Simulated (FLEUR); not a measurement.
# Collinear magnetic orders of VClO with FLEUR

A self-consistent run ends on one state, which hangs on the start. Several orders of VClO are started in FLEUR and their energies compared.

Method: PBE with U = 3.2 eV on V d; all-electron FLAPW, Dirac cores, scalar-relativistic bands, in FLEUR MaX-R8.1.

## Step 1: Set-up

Symmetry: Pmmn, No. 59, orthorhombic system. Conventional cell: a = 3.300 Å, b = 3.780 Å, c = 7.910 Å, α = 90.00°, β = 90.00°, γ = 90.00°. Nearest to V lie 4 O at 1.97 to 2.08 Å and 2 Cl at 2.36 Å. Cl has 2 V at 2.36 Å nearest. O has 4 V at 1.97 to 2.08 Å nearest. Farther neighbours and most contacts between anions are not listed.

Structure file:

```xyz
6
Lattice="3.3000 0.0000 0.0000 0.0000 3.7800 0.0000 0.0000 0.0000 7.9100" Properties=species:S:1:pos:R:3 pbc="T T T"
V     0.0000    1.8900    0.9081
V     1.6500    0.0000    7.0019
Cl    1.6500    1.8900    2.5937
Cl    0.0000    0.0000    5.3163
O     1.6500    1.8900    7.5477
O     0.0000    0.0000    0.3623
```

## Step 2: Start 1: ferro ++

The parallel start comes first: it shows whether parallel moments hold. The U counters the self-interaction that shrinks the moments of a localised shell.

inpgen writes inp.xml from crystal.txt; cutoffs, mixing, functional, smearing and local orbitals are then set in the file. The k list default-1 (kpts.xml, not shown) is a Γ-centred 8×6×4 mesh; where the ranks do not divide the number of points, some are split in two of half the weight.

inp.xml reads:

```
<?xml version="1.0" encoding="UTF-8" standalone="no"?>
<fleurInput fleurInputVersion="0.39">
   <comment>
      VClO
   </comment>
   <calculationSetup>
      <cutoffs Kmax="4.4" Gmax="13.2" GmaxXC="13.2" numbands="0"/>
      <scfLoop itmax="120" minDistance="0.0001" maxIterBroyd="15" imix="Anderson" alpha="0.05" precondParam="0.0" spinf="2.0" sdNocoIR="T"/>
      <coreElectrons ctail="T" frcor="F" kcrel="0" coretail_lmax="0"/>
      <xcFunctional name="pbe" relativisticCorrections="F"/>
      <magnetism jspins="2"/>
      <soc l_soc="F" theta="0.0" phi="0.0" spav="F"/>
      <expertModes spex="0" secvar="F"/>
      <geometryOptimization l_f="F" forcealpha="1.0" forcemix="BFGS" epsdisp="0.00001" epsforce="0.00001"/>
      <ldaU l_linMix="F" mixParam="0.05" spinf="1.0"/>
   </calculationSetup>
   <cell>
      <bzIntegration valenceElectrons="52.0" mode="hist" fermiSmearingEnergy="0.00183747">
         <kPointListSelection listName="default-1"/>
         <xi:include xmlns:xi="http://www.w3.org/2001/XInclude" href="kpts.xml"> </xi:include>
      </bzIntegration>
      <xi:include xmlns:xi="http://www.w3.org/2001/XInclude" href="sym.xml"> </xi:include>
      <bulkLattice scale="1.0">
         <bravaisMatrix>
            <row-1>    6.2360962111799996     0.0000000000000000     0.0000000000000000</row-1>
            <row-2>    0.0000000000000000     7.1431647509879994     0.0000000000000000</row-2>
            <row-3>    0.0000000000000000     0.0000000000000000    14.9477336455860002</row-3>
         </bravaisMatrix>
      </bulkLattice>
   </cell>
   <atomSpecies>
      <species name="Vanadium (2.002" element="V" atomicNumber="23">
         <mtSphere radius="2.32" gridPoints="767" logIncrement="0.016"/>
         <atomicCutoffs lmax="8" lnonsphr="6"/>
         <electronConfig flipSpins="F">
            <coreConfig>(1s1/2) (2s1/2) (2p1/2) (2p3/2)</coreConfig>
            <valenceConfig>(3s1/2) (3p1/2) (3p3/2) (4s1/2) (3d3/2) (3d5/2)</valenceConfig>
            <stateOccupation state="(3d3/2)" spinUp="0.701" spinDown="0.499"/>
            <stateOccupation state="(3d5/2)" spinUp="1.8" spinDown="0.0"/>
         </electronConfig>
         <energyParameters s="4" p="4" d="3" f="4"/>
         <ldaU l="2" U="3.2" J="0.0" l_amf="F"/>
         <lo type="SCLO" l="0" n="3" eDeriv="0"/>
         <lo type="SCLO" l="1" n="3" eDeriv="0"/>
      </species>
      <species name="Chlorine (Cl)" element="Cl" atomicNumber="17">
         <mtSphere radius="2.03" gridPoints="671" logIncrement="0.017"/>
         <atomicCutoffs lmax="8" lnonsphr="6"/>
         <electronConfig flipSpins="F">
            <coreConfig>(1s1/2) (2s1/2) (2p1/2) (2p3/2)</coreConfig>
            <valenceConfig>(3s1/2) (3p1/2) (3p3/2)</valenceConfig>
            <stateOccupation state="(3p1/2)" spinUp="0.833333" spinDown="0.833333"/>
            <stateOccupation state="(3p3/2)" spinUp="1.666667" spinDown="1.666667"/>
         </electronConfig>
         <energyParameters s="3" p="3" d="3" f="4"/>
      </species>
      <species name="Oxygen (O)" element="O" atomicNumber="8">
         <mtSphere radius="1.31" gridPoints="433" logIncrement="0.024"/>
         <atomicCutoffs lmax="6" lnonsphr="4"/>
         <electronConfig flipSpins="F">
            <coreConfig>(1s1/2)</coreConfig>
            <valenceConfig>(2s1/2) (2p1/2) (2p3/2)</valenceConfig>
            <stateOccupation state="(2p1/2)" spinUp="0.666667" spinDown="0.666667"/>
            <stateOccupation state="(2p3/2)" spinUp="1.333333" spinDown="1.333333"/>
         </electronConfig>
         <energyParameters s="2" p="2" d="3" f="4"/>
      </species>
   </atomSpecies>
   <atomGroups>
      <atomGroup species="Vanadium (2.002">
         <relPos label="                   1">-1.000/4.000 1.000/4.000 .1148000000</relPos>
         <relPos label="                   2">1.000/4.000 -1.000/4.000 -.1148000000</relPos>
         <force calculate="T" relaxXYZ="TTT"/>
      </atomGroup>
      <atomGroup species="Chlorine (Cl)">
         <relPos label="                   3">1.000/4.000 1.000/4.000 .3279000000</relPos>
         <relPos label="                   4">-1.000/4.000 -1.000/4.000 -.3279000000</relPos>
         <force calculate="T" relaxXYZ="TTT"/>
      </atomGroup>
      <atomGroup species="Oxygen (O)">
         <relPos label="                   5">1.000/4.000 1.000/4.000 -.0458000000</relPos>
         <relPos label="                   6">-1.000/4.000 -1.000/4.000 .0458000000</relPos>
         <force calculate="T" relaxXYZ="TTT"/>
      </atomGroup>
   </atomGroups>
   <output dos="F" band="F" slice="F">
      <bandDOS minEnergy="-.5*Htr" maxEnergy="0.5*Htr" sigma="0.015" storeEVData="T"/>
      <plotting iplot="0" polar="F">
         <plot TwoD="T" vec1="  1.0  0.0  0.0" vec2="  0.0  1.0  0.0" vec3="  0.0  0.0  1.0" zero="  0.0  0.0  0.0" file="plot"/>
      </plotting>
      <moessbauerParams electricFieldGradient="F" isomerShift="F" coreHyperfine="F" valenceHyperfine="F"/>
   </output>
</fleurInput>
```

crystal.txt reads:

```
VClO
&input film=F cartesian=F /
3.30000000000  0.00000000000  0.00000000000
0.00000000000  3.78000000000  0.00000000000
0.00000000000  0.00000000000  7.91000000000
1.8897261246
1.0 1.0 1.0

6
23 0.00000000000  0.50000000000  0.11480000000 : 2.002
23 0.50000000000  0.00000000000  0.88520000000 : 2.002
17 0.50000000000  0.50000000000  0.32790000000
17 0.00000000000  0.00000000000  0.67210000000
8 0.50000000000  0.50000000000  0.95420000000
8 0.00000000000  0.00000000000  0.04580000000

&kpt div1=8 div2=6 div3=4 gamma=T /
```

Launch:

```sh
OMP_NUM_THREADS=1 inpgen -f crystal.txt > inpgen.log  # inp.xml is then edited as shown
OMP_NUM_THREADS=1 mpirun -n 4 fleur_MPI > fleur.log
```

Output:

```text
Welcome to FLEUR        (www.flapw.de)
      MaX-Release 8.1          (www.max-centre.eu)

 ========== k-point set info ==========
 Selected k-point list: default-1
 k-point list type: mesh
 8 x 6 x 4
 Number of k points: 60

 ------------Calculation Setup---------------------------
 Number of MPI-tasks      :            4
 Number of PE/node        :            4
 Number of OMP-threads    :            1
 k-points in parallel     :            4
 pe's per k-point         :            1
 No of k-point loops      :           15
 Eigenvalue solver        :       lapack
 Number of basis functions:         1016
 Approximate size of matrices (H+S) per k-point:         0.015 GB
 --------------------------------------------------------
 no density matrix found ... skipping LDA+U
 Reset of history
 Iteration:     1   Distance:      18.90113426 me/bohr^3
 Iteration:     2   Distance:      19.25215776 me/bohr^3
 Iteration:     3   Distance:      17.09264329 me/bohr^3
 Iteration:     4   Distance:      10.74316326 me/bohr^3
 Iteration:     5   Distance:      12.54608387 me/bohr^3
 Iteration:     6   Distance:       7.27864659 me/bohr^3
 Iteration:     7   Distance:       2.21871375 me/bohr^3
 Iteration:     8   Distance:       1.66472468 me/bohr^3
 Iteration:     9   Distance:       1.37548246 me/bohr^3
 Iteration:    10   Distance:       0.85967863 me/bohr^3
 Iteration:    11   Distance:       0.65673528 me/bohr^3
 Iteration:    12   Distance:       0.24994386 me/bohr^3
 Iteration:    13   Distance:       0.16528771 me/bohr^3
 Iteration:    14   Distance:       0.08262251 me/bohr^3
 Iteration:    15   Distance:       0.09625592 me/bohr^3
 Iteration:    16   Distance:       0.02896794 me/bohr^3
 Iteration:    17   Distance:       0.02451824 me/bohr^3
 Iteration:    18   Distance:       0.01627036 me/bohr^3
 Iteration:    19   Distance:       0.00664229 me/bohr^3
 Iteration:    20   Distance:       0.00402359 me/bohr^3
 Iteration:    21   Distance:       0.00452355 me/bohr^3
 Iteration:    22   Distance:       0.00217320 me/bohr^3
 Iteration:    23   Distance:       0.00110595 me/bohr^3
 Iteration:    24   Distance:       0.00077929 me/bohr^3
 Iteration:    25   Distance:       0.00016471 me/bohr^3
 Iteration:    26   Distance:       0.00008469 me/bohr^3

 ********************************************************************
 Run finished successfully
 Stop message:
   all done
 ********************************************************************

--- out.xml (last complete iteration) ---
<iteration numberForCurrentRun="   26" overallNumber="   26">
         [... left out ...]
         <bandgap value="1.4946381905" units="eV"/>
         <sumValenceSingleParticleEnergies value="-25.6506182097" units="Htr"/>
         <FermiEnergy value="0.1685239622" units="Htr"/>
         <valenceDensity>
            <mtCharges spin="1">
               <mtCharge atomType="1" total="6.6325091" s="1.1150374" p="3.1350470" d="2.3239363" f="0.0432646"/>
               <mtCharge atomType="2" total="2.6046489" s="0.8014310" p="1.7866300" d="0.0141543" f="0.0018451"/>
               <mtCharge atomType="3" total="2.0946432" s="0.6438317" p="1.4476466" d="0.0027463" f="0.0003652"/>
            </mtCharges>
            <mtCharges spin="2">
               <mtCharge atomType="1" total="4.7681687" s="1.0999810" p="3.1231134" d="0.4876667" f="0.0417135"/>
               <mtCharge atomType="2" total="2.6072861" s="0.8012590" p="1.7965840" d="0.0084633" f="0.0007547"/>
               <mtCharge atomType="3" total="2.0946124" s="0.6454932" p="1.4477988" d="0.0011403" f="0.0001578"/>
            </mtCharges>
            <spinDependentCharge spin="1" total="28.0000000" interstitial="5.3363977" mtSpheres="22.6636023"/>
            <spinDependentCharge spin="2" total="24.0000000" interstitial="5.0598656" mtSpheres="18.9401344"/>
            <totalCharge value="52.0000000000"/>
         </valenceDensity>
         [... left out ...]
         <allElectronCharges>
            <spinDependentCharge spin="1" total="50.0000000" interstitial="5.3364553" mtSpheres="44.6635447"/>
            <spinDependentCharge spin="2" total="46.0000000" interstitial="5.0599232" mtSpheres="40.9400768"/>
            <totalCharge value="95.9999999862"/>
         </allElectronCharges>
         <magneticMomentsInMTSpheres units="muBohr">
            <globalMagMoment atomType="1" vec="0.00000   0.00000   1.86434"/>
            <localMagMoment atomType="1" vec="0.00000   0.00000   1.86434"/>
            <globalMagMoment atomType="2" vec="0.00000   0.00000  -0.00264"/>
            <localMagMoment atomType="2" vec="0.00000   0.00000  -0.00264"/>
            <globalMagMoment atomType="3" vec="0.00000   0.00000   0.00003"/>
            <localMagMoment atomType="3" vec="0.00000   0.00000   0.00003"/>
         </magneticMomentsInMTSpheres>
         <moessbauerParams unitsHFF="kG" unitsIS="e/bohr^3" unitsEFG="Htr/bohr^2">
         </moessbauerParams>
         <totalEnergy value="    -2972.2357527784" units="Htr">
            <sumOfEigenvalues value="    -1707.9727854152">
               <coreElectrons value="-1682.3221672055"/>
               <valenceElectrons value="-25.6506182097"/>
            </sumOfEigenvalues>
            <densityCoulombPotentialIntegral value="-4492.0042899081"/>
            <densityEffectivePotentialIntegral value="-4704.8297796448"/>
            <chargeDenXCDenIntegral value="-164.4550857290"/>
            <FockExchangeEnergyValence value="0.0000000000"/>
            <FockExchangeEnergyCore value="0.0000000000"/>
            <atomTypeDependentContributions atomType="1">
               <electronNucleiInteractionDifferentMTs value="2250.9716409897"/>
               <MadelungTerm value="-18.2106144929"/>
            </atomTypeDependentContributions>
            <atomTypeDependentContributions atomType="2">
               <electronNucleiInteractionDifferentMTs value="1090.3167903127"/>
               <MadelungTerm value="-17.7131034975"/>
            </atomTypeDependentContributions>
            <atomTypeDependentContributions atomType="3">
               <electronNucleiInteractionDifferentMTs value="170.9191703495"/>
               <MadelungTerm value="-10.7150196504"/>
            </atomTypeDependentContributions>
            <dftUCorrection value="-0.2108229679"/>
            <tkbTimesEntropy value="0.0000000000"/>
            <freeEnergy value="-2972.2357527784"/>
            <extrapolationTo0K value="-2972.2357527784"/>
         </totalEnergy>
         <ldaUDensityMatrix>
            <densityMatrixFor spin="1" atomType="1" uIndex="1" l="2" U="3.20000000" J="0.00000000">
               (+0.58748,+0.00000) (+0.00000,+0.00000) (-0.13025,+0.00000) (+0.00000,+0.00000) (-0.31995,+0.00000)
               (+0.00000,+0.00000) (+0.15236,+0.00000) (+0.00000,+0.00000) (-0.05318,+0.00000) (+0.00000,+0.00000)
               (-0.13025,+0.00000) (+0.00000,+0.00000) (+0.84426,+0.00000) (+0.00000,+0.00000) (-0.13025,+0.00000)
               (+0.00000,+0.00000) (-0.05318,+0.00000) (+0.00000,+0.00000) (+0.15236,+0.00000) (+0.00000,+0.00000)
               (-0.31995,+0.00000) (+0.00000,+0.00000) (-0.13025,+0.00000) (+0.00000,+0.00000) (+0.58748,+0.00000)
            </densityMatrixFor>
            <densityMatrixFor spin="2" atomType="1" uIndex="1" l="2" U="3.20000000" J="0.00000000">
               (+0.09773,+0.00000) (+0.00000,+0.00000) (+0.03767,+0.00000) (+0.00000,+0.00000) (+0.05538,+0.00000)
               (+0.00000,+0.00000) (+0.11537,+0.00000) (+0.00000,+0.00000) (-0.04308,+0.00000) (+0.00000,+0.00000)
               (+0.03767,+0.00000) (+0.00000,+0.00000) (+0.06146,+0.00000) (+0.00000,+0.00000) (+0.03767,+0.00000)
               (+0.00000,+0.00000) (-0.04308,+0.00000) (+0.00000,+0.00000) (+0.11537,+0.00000) (+0.00000,+0.00000)
               (+0.05538,+0.00000) (+0.00000,+0.00000) (+0.03767,+0.00000) (+0.00000,+0.00000) (+0.09773,+0.00000)
            </densityMatrixFor>
         </ldaUDensityMatrix>
         <ldaUDensityMatrixConvergence>
            <distance spin="1" distance="0.000005"/>
            <distance spin="2" distance="0.000003"/>
         </ldaUDensityMatrixConvergence>
         <densityConvergence units="me/bohr^3">
            <chargeDensity spin="1" distance="0.0000499105"/>
            <chargeDensity spin="2" distance="0.0000456654"/>
            <overallChargeDensity distance="0.0000444969"/>
            <spinDensity distance="0.0000846924"/>
         </densityConvergence>
      </iteration>
```

Wall time 4.3 min (4 MPI ranks of Arm Neoverse V2, shared host); peak memory 0.45 GiB; 17 min of CPU time.

Spin moment in the muffin-tin sphere by atom:

| atom | spin moment in the muffin-tin sphere (μB) |
| --- | --- |
| V1 | 1.86 |
| V2 | 1.86 |
| Cl3 | 0.00 |
| Cl4 | 0.00 |
| O5 | 0.00 |
| O6 | 0.00 |

Read from the output:

```
free energy                                                       : -80878.6551 eV
program's band gap on this mesh (in a metal only a level spacing) : 1.495 eV
magnetization                                                     : 4 μB
final state                                                       : ferromagnetic
```

After 26 cycles the largest moment stands at 1.86 μB.

[end of part 1 of 3]

[Logs and program files are shortened in this print: banners, set-up blocks, solver, clock and traceback lines can be left out without a mark of their own.]

[Logs are printed without paths, hosts, clocks, repeated set-up lines and the standing remarks that a program may print on its own settings, such as how far it seeks lower states.]

[Hosts, paths, dates, database ids (printed as entryN), source tags and the programs' standing remarks are cut or masked in the printed files.]

[Where a cell is said to come from a database of computed structures, the database is the Materials Project.]
